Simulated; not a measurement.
# A convergence test on PbI2 (P-3m1): k mesh of the density

Aim: see how gap, energy and time of PbI2 (P-3m1) follow the k mesh of the density.

Calculated with an electronic-structure code; DFT, PBE, plane waves, PAW.

This is a report of a sequence of runs, with most program output left out.

### Step 1. The structure

Symmetry: P-3m1, No. 164, trigonal system. The conventional cell has a = 4.555 Å, b = 4.555 Å, c = 6.977 Å, α = 90.00°, β = 90.00°, γ = 120.00°. Nearest to Pb lie 6 I at 3.21 Å. I has 3 Pb at 3.21 Å nearest. Farther neighbours and most contacts between anions are not listed.

The cell and positions come from the Crystallography Open Database and are kept as given unless a step says otherwise. Spin-orbit coupling is left out unless a step names it. The default PAW set here is soft_2. Its files were made with PBE.

### Step 2. k mesh of the density: 3×3×2

input.yaml

```yaml
crystal:
  lattice:
    - [4.555, 0.0, 0.0]
    - [-2.2775, 3.9447457142, 0.0]
    - [0.0, 0.0, 6.977]
  atoms:
    - { symbol: Pb, position: [0.0, 0.0, 0.0] }
    - { symbol: I, position: [0.3333333333, 0.6666666667, 0.265] }
    - { symbol: I, position: [0.6666666667, 0.3333333333, 0.735] }
kpoints:
  mp_grid: { grid: [3, 3, 2] }
  band_path:
    path:
      - [0.0, 0.0, 0.0]
      - [0.5, 0.0, 0.0]
      - [0.33333333, 0.33333333, 0.0]
      - [0.0, 0.0, 0.5]
      - [0.5, 0.0, 0.5]
      - [0.33333333, 0.33333333, 0.5]
    npoints: 1
hamiltonian:
  xc: pbe
scf:
  occupations: { method: fixed }
  n_extra_bands: 5
output:
  eigenvalues: true
```

The run is started by

```
$ dft run input.yaml --threads 3 --pin off --max-ram 92160MiB --backend cuda --events-out ev --progress --plain --runs-dir out --devices 1 --max-vram 13GiB
```

Run time: 5.7 s. Hardware: 1 × NVIDIA H100 80GB HBM3 (shared by 6 runs) with 3 threads of AMD EPYC 7R13 (Zen 3), shared host; peak memory 0.93 GiB; 3.8 s of CPU time.

This step gave:

```yaml
gap: 2.214 eV
valence_top_at: A
conduction_bottom_at: A
least_direct_gap: 2.214 eV
```

The gap is direct, at (0.000, 0.000, 0.500).

### Step 3. k mesh of the density: 6×6×2

Edit input.yaml of step 2 so:

```diff
@@ -10,3 +10,3 @@
 kpoints:
-  mp_grid: { grid: [3, 3, 2] }
+  mp_grid: { grid: [6, 6, 2] }
   band_path:
```

It took 5.5 s on 1 × NVIDIA H100 80GB HBM3 (shared by 6 runs) with 3 threads; peak memory 0.96 GiB.

This step gave:

| Quantity | Value |
| --- | --- |
| gap | 2.215 eV |
| valence top at | A |
| conduction bottom at | A |
| least direct gap | 2.215 eV |

The gap is 2.215 eV, +0.001 eV from the run before at this level.

### Step 4. k mesh of the density: 6×6×4 (the default)

input.yaml, the sections that differ from step 3:

```yaml
kpoints:
  mp_grid: { grid: [6, 6, 4] }
  band_path:
    path:
      - [[0.0, 0.0, 0.0], [0.5, 0.0, 0.0], [0.33333333, 0.33333333, 0.0], [0.0, 0.0, 0.0], [0.0, 0.0, 0.5], [0.5, 0.0, 0.5], [0.33333333, 0.33333333, 0.5], [0.0, 0.0, 0.5]]
      - [[0.5, 0.0, 0.5], [0.5, 0.0, 0.0]]
      - [[0.33333333, 0.33333333, 0.5], [0.33333333, 0.33333333, 0.0]]
    npoints: 10
scf:
  occupations: { method: fermi_dirac, width: 0.02 }
  n_extra_bands: 5
output:
  eigenvalues: true
  write_density: true
  write_potential: true
  elf: true
  volumetric_format: npy
# crystal, hamiltonian: as in step 3
```

The job ended after 7.7 s (1 × NVIDIA H100 80GB HBM3 (shared by 6 runs) with 3 threads; peak memory 0.96 GiB).

This step gave:

```yaml
gap: 2.216 eV
valence_top_at: A
conduction_bottom_at: A
least_direct_gap: 2.216 eV
```

The gap is 2.216 eV, as in the run before at this level.

### Step 5. k mesh of the density: 12×12×6

input.yaml, the sections that differ from step 4:

```yaml
kpoints:
  mp_grid: { grid: [12, 12, 6] }
  band_path:
    path:
      - [0.0, 0.0, 0.0]
      - [0.5, 0.0, 0.0]
      - [0.33333333, 0.33333333, 0.0]
      - [0.0, 0.0, 0.5]
      - [0.5, 0.0, 0.5]
      - [0.33333333, 0.33333333, 0.5]
    npoints: 1
scf:
  occupations: { method: fixed }
  n_extra_bands: 5
output:
  eigenvalues: true
# crystal, hamiltonian: as in step 4
```

Wall time 11 s (1 × NVIDIA H100 80GB HBM3 (shared by 6 runs) with 3 threads); peak memory 0.95 GiB.

This step gave:

```
gap                  : 2.216 eV
valence top at       : A
conduction bottom at : A
least direct gap     : 2.216 eV
```

The gap is 2.216 eV, as in the run before at this level.

### Step 6. The series

Differences are against the last row; a negative gap means that bands overlap, and a run with a band path holds that path's time. Times are wall times on 1 × NVIDIA H100 80GB HBM3 (shared by 6 runs) with 3 threads of AMD EPYC 7R13 (Zen 3), shared host. The host was busy with other work, so they are no guide to cost.

| k mesh of the density | gap (eV) | direct gap (eV) | gap error (eV) | energy error (meV/atom) | irreducible k | time |
| --- | --- | --- | --- | --- | --- | --- |
| 3×3×2 | 2.214 | 2.214 | −0.002 | +5.2 | 6 | 5.7 s |
| 6×6×2 | 2.215 | 2.215 | −0.0005 | +0.6 | 14 | 5.5 s |
| 6×6×4 | 2.216 | 2.216 | −0.0002 | +0.1 | 24 | 7.7 s |
| 12×12×6 | 2.216 | 2.216 | +0.000 | +0.0 | 100 | 11 s |

### Step 7. Results

| Property | Result |
| --- | --- |
| 3×3×2 | 2.214 eV |
| 6×6×2 | 2.215 eV |
| 6×6×4 | 2.216 eV |
| 12×12×6 | 2.216 eV |

In words: The gap holds to 0.02 eV from 3×3×2 on, the cheapest setting tried. At 3×3×2 the gap is off by −0.002 eV and the energy by +5 meV/atom. The gap is read over the mesh and added points near the edges, so meshes differ mainly through the density and, for a hybrid, the exchange operator.

[Paths, hosts, dates, memory and timing lines, banners, echoed tables and standing remarks are left out of the program output.]

[Logs are printed without paths, hosts, clocks, repeated set-up lines and the standing remarks that a program may print on its own settings, such as how far it seeks lower states.]

[Runs of the session that timed out or met a known fault of the program may be left out.]

[Cells called generated may have been cut or substituted from an entry of the Crystallography Open Database or the Materials Project.]

[Hosts, paths, dates, database ids (printed as entryN), source tags and the programs' standing remarks are cut or masked in the printed files.]
